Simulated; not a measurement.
# Charge state −1 of In_Si in SiO2 (P3_221)

How does the lattice of SiO2 (P3_221) respond to In_Si at charge −1, and which states lie at the filling edge? The model is a cell of 72 host atoms with 1 Si taken out and 1 In put in.

Program: an electronic-structure code. Level of theory: plane-wave PAW DFT, PBEsol; relaxation and single points of a defect supercell at fixed charge in a uniform background. Results are calculated unless marked as measured.

### 1. Starting point

The cell holds 72 atoms: 23 Si, 48 O and 1 In. Its edges and angles: a = 9.896 Å, b = 9.896 Å, c = 10.882 Å, α = 90.0°, β = 90.0°, γ = 120.0°. It derives from SiO2 (space group P3_221). Nearest the centre at fractional (0.265, 0.265, 0.500): In11 at 0.00 Å, O5 at 1.62 Å, O17 at 1.62 Å, O15 at 1.62 Å, O7 at 1.62 Å, Si3 at 3.08 Å, Si46 at 3.08 Å, Si10 at 3.08 Å. The cell carries charge −1.

Screening for the image-charge correction: ε∞ = (2.49, 2.49, 2.52), ε0 = (4.62, 4.62, 4.85), computed on the host (DFPT, PBEsol).

The cell's shortest repeat is 9.9 Å.

### 2. Geometry, PBEsol

Random displacements of about 0.05 Å break the site symmetry at the start, so that the relaxation can reach a distorted minimum if there is one. Forces are taken at one point at (¼, ¼, ¼). The cell holds 1 electron more than the neutral one, with a uniform background that keeps it neutral on the whole.

Contents of qm1.relax/input.yaml:

```yaml
crystal:
  lattice:
    - [9.89597334, 0.0, 0.0]
    - [-4.94798667, 8.57016431, 0.0]
    - [0.0, 0.0, 10.88247842]
  atoms:
    - { symbol: Si, position: [0.0, 0.23518716, 0.16666667] }
    - { symbol: Si, position: [0.26481284, 0.26481284, 0.0] }
    - { symbol: Si, position: [0.23518716, 0.0, 0.33333333] }
    - { symbol: O, position: [0.0728039, 0.36653248, 0.27390324] }
    - { symbol: O, position: [0.29372858, 0.4271961, 0.44056991] }
    - { symbol: O, position: [0.13346752, 0.20627142, 0.10723658] }
    - { symbol: O, position: [0.20627142, 0.13346752, 0.39276342] }
    - { symbol: O, position: [0.4271961, 0.29372858, 0.05943009] }
    - { symbol: O, position: [0.36653248, 0.0728039, 0.22609676] }
    - { symbol: Si, position: [0.0, 0.23518716, 0.66666667] }
    - { symbol: In, position: [0.26481284, 0.26481284, 0.5] }
    - { symbol: Si, position: [0.23518716, 0.0, 0.83333333] }
    - { symbol: O, position: [0.0728039, 0.36653248, 0.77390324] }
    - { symbol: O, position: [0.29372858, 0.4271961, 0.94056991] }
    - { symbol: O, position: [0.13346752, 0.20627142, 0.60723658] }
    - { symbol: O, position: [0.20627142, 0.13346752, 0.89276342] }
    - { symbol: O, position: [0.4271961, 0.29372858, 0.55943009] }
    - { symbol: O, position: [0.36653248, 0.0728039, 0.72609676] }
    - { symbol: Si, position: [0.0, 0.73518716, 0.16666667] }
    - { symbol: Si, position: [0.26481284, 0.76481284, 0.0] }
    - { symbol: Si, position: [0.23518716, 0.5, 0.33333333] }
    - { symbol: O, position: [0.0728039, 0.86653248, 0.27390324] }
    - { symbol: O, position: [0.29372858, 0.9271961, 0.44056991] }
    - { symbol: O, position: [0.13346752, 0.70627142, 0.10723658] }
    - { symbol: O, position: [0.20627142, 0.63346752, 0.39276342] }
    - { symbol: O, position: [0.4271961, 0.79372858, 0.05943009] }
    - { symbol: O, position: [0.36653248, 0.5728039, 0.22609676] }
    - { symbol: Si, position: [0.0, 0.73518716, 0.66666667] }
    - { symbol: Si, position: [0.26481284, 0.76481284, 0.5] }
    - { symbol: Si, position: [0.23518716, 0.5, 0.83333333] }
    - { symbol: O, position: [0.0728039, 0.86653248, 0.77390324] }
    - { symbol: O, position: [0.29372858, 0.9271961, 0.94056991] }
    - { symbol: O, position: [0.13346752, 0.70627142, 0.60723658] }
    - { symbol: O, position: [0.20627142, 0.63346752, 0.89276342] }
    - { symbol: O, position: [0.4271961, 0.79372858, 0.55943009] }
    - { symbol: O, position: [0.36653248, 0.5728039, 0.72609676] }
    - { symbol: Si, position: [0.5, 0.23518716, 0.16666667] }
    - { symbol: Si, position: [0.76481284, 0.26481284, 0.0] }
    - { symbol: Si, position: [0.73518716, 0.0, 0.33333333] }
    - { symbol: O, position: [0.5728039, 0.36653248, 0.27390324] }
    - { symbol: O, position: [0.79372858, 0.4271961, 0.44056991] }
    - { symbol: O, position: [0.63346752, 0.20627142, 0.10723658] }
    - { symbol: O, position: [0.70627142, 0.13346752, 0.39276342] }
    - { symbol: O, position: [0.9271961, 0.29372858, 0.05943009] }
    - { symbol: O, position: [0.86653248, 0.0728039, 0.22609676] }
    - { symbol: Si, position: [0.5, 0.23518716, 0.66666667] }
    - { symbol: Si, position: [0.76481284, 0.26481284, 0.5] }
    - { symbol: Si, position: [0.73518716, 0.0, 0.83333333] }
    - { symbol: O, position: [0.5728039, 0.36653248, 0.77390324] }
    - { symbol: O, position: [0.79372858, 0.4271961, 0.94056991] }
    - { symbol: O, position: [0.63346752, 0.20627142, 0.60723658] }
    - { symbol: O, position: [0.70627142, 0.13346752, 0.89276342] }
    - { symbol: O, position: [0.9271961, 0.29372858, 0.55943009] }
    - { symbol: O, position: [0.86653248, 0.0728039, 0.72609676] }
    - { symbol: Si, position: [0.5, 0.73518716, 0.16666667] }
    - { symbol: Si, position: [0.76481284, 0.76481284, 0.0] }
    - { symbol: Si, position: [0.73518716, 0.5, 0.33333333] }
    - { symbol: O, position: [0.5728039, 0.86653248, 0.27390324] }
    - { symbol: O, position: [0.79372858, 0.9271961, 0.44056991] }
    - { symbol: O, position: [0.63346752, 0.70627142, 0.10723658] }
    - { symbol: O, position: [0.70627142, 0.63346752, 0.39276342] }
    - { symbol: O, position: [0.9271961, 0.79372858, 0.05943009] }
    - { symbol: O, position: [0.86653248, 0.5728039, 0.22609676] }
    - { symbol: Si, position: [0.5, 0.73518716, 0.66666667] }
    - { symbol: Si, position: [0.76481284, 0.76481284, 0.5] }
    - { symbol: Si, position: [0.73518716, 0.5, 0.83333333] }
    - { symbol: O, position: [0.5728039, 0.86653248, 0.77390324] }
    - { symbol: O, position: [0.79372858, 0.9271961, 0.94056991] }
    - { symbol: O, position: [0.63346752, 0.70627142, 0.60723658] }
    - { symbol: O, position: [0.70627142, 0.63346752, 0.89276342] }
    - { symbol: O, position: [0.9271961, 0.79372858, 0.55943009] }
    - { symbol: O, position: [0.86653248, 0.5728039, 0.72609676] }
  host:
    repeats: [2, 2, 2]
    atoms:
      - { symbol: Si, position: [0.0, 0.47037431, 0.33333333] }
      - { symbol: Si, position: [0.52962569, 0.52962569, 0.0] }
      # ... 7 more atoms of the perfect host
total_charge: -1
basis:
  ecutwfc: 420
  xc_grid: 2
hamiltonian:
  xc: pbesol
kpoints:
  mp_grid: { grid: [1, 1, 1], shift: [0.25, 0.25, 0.25] }
scf:
  occupations: { method: fixed }
  max_iter: 60
output:
  forces: true
  charged_corrections:
    epsilon: [2.49, 2.49, 2.52]
    static_epsilon: [4.62, 4.62, 4.85]
    defect_position: [0.265601, 0.265601, 0.5]
relax:
  f_tol: 0.02
  max_steps: 80
  random_displacement: { amplitude: 0.05, seed: 1199 }
checkpoint:
  write: "../qm1.relax.run"
  compress: false
  write_wavefunctions: true
  write_every: 100000
```

Command:

```
$ dft run input.yaml --threads 8 --pin off --max-ram 22609MiB --backend cpu --events-out ev --progress --plain --runs-dir out
```

Numbers of over 12 decimals in the logs are rounded to 6 here.

The program printed:

```text
[... repeated set-up lines and file paths are left out, and long positions are rounded to six places ...]
Engine: dft, aarch64-unknown-linux-gnu
Pseudopotentials: kind: paw
Pseudopotential: Si, paw, valence charge 4, recommended cutoff 420 eV (normal), Si.paw
Pseudopotential: O, paw, valence charge 6, recommended cutoff 420 eV (normal), O.paw
Pseudopotential: In, paw, valence charge 13, recommended cutoff 420 eV (normal), In.paw
Functional definition: PBEsol
  exchange = pbesol_x
  correlation = pbesol_c
Crystal: 72 atoms, lattice volume = 922.944 Å³
Basis set: ecut = 420 eV, 18049 PW (Γ), exchange–correlation on 144×144×150 points (8 copies of the dense FFT grid, shifted against one another)
Bands: 269, of which v1, the nominal top of the filled ones, is band 197 counted from 1 (196 counted from 0)
Symmetry: 1 space group operations
k-points: 1
Non-local potential: Si, projectors of the file, l = 0: 2, l = 1: 2, l = 2: 2
Non-local potential: O, projectors of the file, l = 0: 2, l = 1: 2, l = 2: 1
Non-local potential: In, projectors of the file, l = 0: 2, l = 1: 2, l = 2: 2, l = 3: 2
PAW form: soft (Blöchl's): semilocal exchange-correlation on the pseudo side does not see the compensation charge
PAW frozen core: Si, regenerated for the run's functional, and the local potential with it (the file was generated under x = pbe(κ = 0.804, μ = 0.219515), c = pbe(β = 0.066725))
PAW frozen core: O, regenerated for the run's functional, and the local potential with it (the file was generated under x = pbe(κ = 0.804, μ = 0.219515), c = pbe(β = 0.066725))
PAW frozen core: In, regenerated for the run's functional, and the local potential with it (the file was generated under x = pbe(κ = 0.804, μ = 0.219515), c = pbe(β = 0.066725))
PAW one-centre angular grid: Si, 110 points (default); XC on 64 Gauss nodes
PAW one-centre angular grid: O, 110 points (default); XC on 64 Gauss nodes
PAW one-centre angular grid: In, 590 points (default); XC on 64 Gauss nodes
Initial density: superposition of atomic densities (neutral atoms scaled as one to the charged cell's electrons: chi_scale 0, normalization atom), corrected by the library's trained network
Initial wavefunctions: pseudopotential atomic-orbital guess
Functional: x = pbesol(κ = 0.804, μ = 0.123457), c = pbesol(β = 0.046)
SCF iter   1: F=—  HF=-46799.572597 eV  |F-HF|=—  |Δ(HF+E_count)|=         —  Δρ=1.73e-2  dr2=2.20e0  ethr=1.77e-3  ⟨swp⟩=4.0  Hψ=975  notcnv=0  defer=69
preconditioner: auto → Resta (q_TF=auto, 2.367 Å⁻¹)  ε∞=3.1  [insulator: Δε(μ)=4.532 eV  Ē_g=16.611 eV  n_scr=212 (ndim 8)  ℏωp=24.3 eV  f_vac=0.123  ε∞_Penn≈3.1]
SCF iter   2: F=—  HF=-46798.919284 eV  |F-HF|=—  |Δ(HF+E_count)|=   6.53e-1  Δρ=2.60e-3  dr2=6.40e-2  ethr=5.59e-4  ⟨swp⟩=2.0  Hψ=424  notcnv=0  defer=69
SCF iter   3: F=—  HF=-46798.914158 eV  |F-HF|=—  |Δ(HF+E_count)|=   5.13e-3  Δρ=1.28e-3  dr2=2.54e-2  ethr=1.62e-5  ⟨swp⟩=2.0  Hψ=352  notcnv=0  defer=70
SCF iter   4: F=—  HF=-46798.912633 eV  |F-HF|=—  |Δ(HF+E_count)|=   1.52e-3  Δρ=8.11e-4  dr2=7.01e-3  ethr=6.45e-6  ⟨swp⟩=3.0  Hψ=357  notcnv=0  defer=70
SCF iter   5: F=—  HF=-46798.910484 eV  |F-HF|=—  |Δ(HF+E_count)|=   2.15e-3  Δρ=1.80e-4  dr2=5.14e-4  ethr=1.78e-6  ⟨swp⟩=2.0  Hψ=428  notcnv=0  defer=70
SCF iter   6: F=—  HF=-46798.910585 eV  |F-HF|=—  |Δ(HF+E_count)|=   1.00e-4  Δρ=4.81e-5  dr2=2.62e-5  ethr=1.30e-7  ⟨swp⟩=2.0  Hψ=355  notcnv=0  defer=70
SCF iter   7: F=-46798.910621 eV  HF=-46798.910617 eV  |F-HF|=4.04e-6  |Δ(HF+E_count)|=   3.26e-5  Δρ=1.45e-5  dr2=2.16e-6  ethr=2.54e-9  ⟨swp⟩=4.0  Hψ=816  notcnv=0
SCF 1 converged in 7 iterations: F = -46798.910621 eV  dr2 = 2.16e-6
  greatest PAW one-centre occupation: 0.995 electrons in one spin orbital (limit 2), on the In atom at site 10 (counted from 0), in its partial waves of l = 2
relax step   1: F+E_penalty+E_count = -46798.91062113 eV  Δ(F+E_penalty+E_count) = +0.000e0 eV  max|allowed force component| = 1.766e1 eV/Å  Δτ_max = 0.0000 Å  (7 SCF iters, dr2 threshold 1.00e-5 eV, accepted)
[... the SCF cycles and remarks between the steps are left out from here to the last step ...]
relax step   2: F+E_penalty+E_count = -46808.73360844 eV  Δ(F+E_penalty+E_count) = -9.823e0 eV  max|allowed force component| = 5.312e0 eV/Å  Δτ_max = 0.1948 Å  (6 SCF iters, dr2 threshold 1.00e-4 eV, accepted)
relax step   3: F+E_penalty+E_count = -46811.44469295 eV  Δ(F+E_penalty+E_count) = -2.711e0 eV  max|allowed force component| = 1.322e0 eV/Å  Δτ_max = 0.1679 Å  (6 SCF iters, dr2 threshold 1.00e-4 eV, accepted)
relax step   4: F+E_penalty+E_count = -46812.23390968 eV  Δ(F+E_penalty+E_count) = -7.892e-1 eV  max|allowed force component| = 2.948e-1 eV/Å  Δτ_max = 0.2000 Å  (6 SCF iters, dr2 threshold 1.00e-4 eV, accepted)
relax step   5: F+E_penalty+E_count = -46812.35903194 eV  Δ(F+E_penalty+E_count) = -1.251e-1 eV  max|allowed force component| = 1.093e-1 eV/Å  Δτ_max = 0.1095 Å  (7 SCF iters, dr2 threshold 5.43e-6 eV, accepted)
relax step   6: F+E_penalty+E_count = -46812.36705079 eV  Δ(F+E_penalty+E_count) = -8.019e-3 eV  max|allowed force component| = 3.233e-2 eV/Å  Δτ_max = 0.0395 Å  (7 SCF iters, dr2 threshold 7.47e-7 eV, accepted)
SCF iter   1: F=—  HF=-46812.369376 eV  |F-HF|=—  |Δ(HF+E_count)|=         —  Δρ=5.23e-4  dr2=1.39e-3  ethr=3.61e-6  ⟨swp⟩=5.0  Hψ=536  notcnv=0  defer=70
SCF iter   2: F=—  HF=-46812.369105 eV  |F-HF|=—  |Δ(HF+E_count)|=   2.71e-4  Δρ=2.84e-4  dr2=4.26e-4  ethr=3.53e-7  ⟨swp⟩=1.0  Hψ=277  notcnv=0  defer=70
SCF iter   3: F=—  HF=-46812.369011 eV  |F-HF|=—  |Δ(HF+E_count)|=   9.40e-5  Δρ=6.86e-5  dr2=2.95e-5  ethr=1.08e-7  ⟨swp⟩=2.0  Hψ=354  notcnv=0  defer=66
SCF iter   4: F=—  HF=-46812.367600 eV  |F-HF|=—  |Δ(HF+E_count)|=   1.41e-3  Δρ=2.03e-5  dr2=2.31e-6  ethr=7.48e-9  ⟨swp⟩=2.0  Hψ=394  notcnv=0  defer=66
SCF iter   5: F=—  HF=-46812.367601 eV  |F-HF|=—  |Δ(HF+E_count)|=   1.01e-6  Δρ=7.93e-6  dr2=4.48e-7  ethr=5.86e-10  ⟨swp⟩=2.0  Hψ=356  notcnv=0  defer=66
SCF iter   6: F=-46812.367601 eV  HF=-46812.367601 eV  |F-HF|=1.45e-8  |Δ(HF+E_count)|=   5.17e-8  Δρ=3.28e-6  dr2=7.86e-8  ethr=2.54e-11  ⟨swp⟩=5.0  Hψ=826  notcnv=0
SCF 7 converged in 6 iterations: F = -46812.367601 eV  dr2 = 7.86e-8
relax step   7: F+E_penalty+E_count = -46812.36760054 eV  Δ(F+E_penalty+E_count) = -5.497e-4 eV  max|allowed force component| = 8.111e-3 eV/Å  Δτ_max = 0.0066 Å  (6 SCF iters, accepted)
NSCF: frozen V_eff on 1 k-points
the band table was solved once a step of the walk had ended and its energy, with any forces and stress, was formed, with the checks that follow a solve (1441 applications of the Hamiltonian). They found nothing against the state; [...]
SCF converged after 6 iterations
Free energy (F): -46812.367601 eV
Harris-Foulkes:  -46812.367601 eV  (|F-HF|=1.45e-8)
Internal energy: -46812.367601 eV  (E = F + TS)
E sigma→0 (E₀):  -46812.367601 eV
Fermi energy:    2.918576 eV
--- Per-component energies (eV) ---
  E_band       = -1699.222415
  E_kinetic    = 9827.412823
  E_local      = -24833.338500  (includes V_loc(G=0)·N_el)
  E_nonlocal   = 3255.449831
  E_hartree    = 8951.518071
  E_xc         = -5001.616900
  E_vxc        = -5708.679687  (∫ρ·V_xc dr)
  E_paw        = -22930.487990  (= ΣΔE_a)
  E_vpaw       = -2143.225903  (= ΣTr[D̂ρ^β])
  E_aug_tail   = 0.124025  (compensation charges beyond the density's cutoff)
  E_ewald      = -16084.084579
  E_core_change = 2.655617  (= ΣΔE_core)
  E_smearing   = -0.000000  (= −TS)
  E_closure    = 0.000000  (closes the sum)
  E_deformation_potential = -11.870785  (in the stress; not in F)
  Σ components = -46812.367601   (vs F -46812.367601, Δ=0.00e0)
--- Forces (eV/Å), atoms counted from 1 ---
  atom   1  Si     0.00167858    -0.00075312     0.00640963
  atom   2  Si    -0.00006907     0.00032643    -0.00071798
  atom   3  Si    -0.00044677    -0.00592090    -0.00340406
  atom   4  O     -0.00035917    -0.00098784    -0.00454857
  atom   5  O      0.00223731    -0.00402942     0.00062627
  [... 1 atom left out ...]
  atom   7  O     -0.00049994     0.00684515     0.00144498
  [... 2 atoms left out ...]
  atom  10  Si    -0.00503244    -0.00348569     0.00355577
  atom  11  In     0.00384262     0.00689973     0.00076265
  [... 3 atoms left out ...]
  atom  15  O      0.00550552     0.00273559    -0.00164226
  [... 1 atom left out ...]
  atom  17  O     -0.00484787     0.00040050    -0.00060426
  [... 3 atoms left out ...]
  atom  21  Si    -0.00457304     0.00521591     0.00022003
  [... 24 atoms left out ...]
  atom  46  Si     0.00811269    -0.00050259     0.00037300
  [... 26 atoms left out ...]
  max |Σ_I F_I| component: 8.66e-5 eV/Å
--- Charged-cell corrections in eV (Makov–Payne, q = -1.000 e, ε = [4.620, 4.620, 4.850]) ---
  F (periodic)     = -46812.367601  (uncorrected; the corrections below are reported, never added to it)
  E_corr1          = +0.447357  (monopole, q²α_M/2ε̄L, of the cell on which ε is isotropic)
  F Makov-Payne    = -46811.920244  (F + E_corr1; no measured alignment; for a localised charge, not one spread in a band: unchecked)
  no potential alignment in this run, which stands beside a crystal: run the host's input off dft write-host-input, and read the two finished runs by dft place-levels (neither reads a slab, a wire or a sheet, whose cell leaves a vacuum)
--- Band table (eV) ---
  k-point 0: bands = ["-16.7122", "-16.5542", "-16.5227", "-16.4837", [... 261 left out ...] "14.0634", "14.0960", "14.1853", "14.2369"]
--- Relaxed structure (7 steps of the walk, 7 accepted, 0 SCFs on fresh bases) ---
  F+E_penalty+E_count = -46812.36760054 eV   max|allowed force component| = 8.111e-3 eV/Å
  atoms:
    - { symbol: Si, position: [0.006815, 0.241049, 0.172336] }
    - { symbol: Si, position: [0.271505, 0.271699, 0.000350] }
    - { symbol: Si, position: [0.225599, 0.002410, 0.323759] }
    - { symbol: O, position: [0.074908, 0.372930, 0.279308] }
    - { symbol: O, position: [0.311011, 0.488791, 0.448079] }
    [... 1 atom left out ...]
    - { symbol: O, position: [0.190057, 0.137784, 0.356743] }
    [... 2 atoms left out ...]
    - { symbol: Si, position: [0.002428, 0.225820, 0.676918] }
    - { symbol: In, position: [0.283068, 0.283125, 0.500290] }
    [... 3 atoms left out ...]
    - { symbol: O, position: [0.137819, 0.190314, 0.643920] }
    [... 1 atom left out ...]
    - { symbol: O, position: [0.488674, 0.310906, 0.552493] }
    [... 3 atoms left out ...]
    - { symbol: Si, position: [0.234381, 0.522374, 0.332492] }
    [... 24 atoms left out ...]
    - { symbol: Si, position: [0.522334, 0.234506, 0.668189] }
    [... 26 atoms left out ...]
```

The job ended after 45 s (8 threads of Arm Neoverse V2, shared host; peak memory 1.7 GiB; 5.4 min of CPU time).

Relaxation path:

```csv
step,energy less that of the first step (eV),largest force component (eV/Å)
1,0.0000,17.6576
2,-9.8230,5.3117
3,-12.5341,1.3216
4,-13.3233,0.2948
5,-13.4484,0.1093
6,-13.4564,0.0323
7,-13.4570,0.0081
```

The atoms that moved most (Å, from the sites as typed, ahead of the random displacement, the mean shift of all atoms taken out):

```csv
atom,dx,dy,dz,length
O17,0.524,0.145,-0.079,0.549
O5,-0.133,0.526,0.078,0.548
O7,-0.181,0.035,-0.396,0.437
O15,0.122,-0.139,0.395,0.437
O51,0.304,-0.050,0.192,0.363
O25,-0.196,0.236,-0.191,0.361
O53,0.215,-0.072,-0.026,0.228
O23,-0.169,0.148,0.026,0.227
```

The largest force component ends at 0.0081 eV/Å, within the tolerance of 0.02 eV/Å. The energy fell by 13.46 eV, counted from the randomly displaced start.

Neighbours of In11 at the end:

```csv
atom,distance (Å)
O17,1.995
O5,1.995
O7,2.008
O15,2.008
Si3,3.186
Si10,3.187
Si21,3.211
Si46,3.212
```

(Continued in part 2 of 2.)

[Logs are printed without paths, hosts, clocks, repeated set-up lines and the standing remarks that a program may print on its own settings, such as how far it seeks lower states.]

[Hosts, paths, dates, database ids (printed as entryN), source tags and the programs' standing remarks are cut or masked in the printed files.]

[A defect's name tells the site on which it was built; relaxed atoms can leave that site.]

[For some hosts the program warned that the k-mesh of the response run may be too coarse for force constants and the static dielectric constant; such warnings are not shown here.]
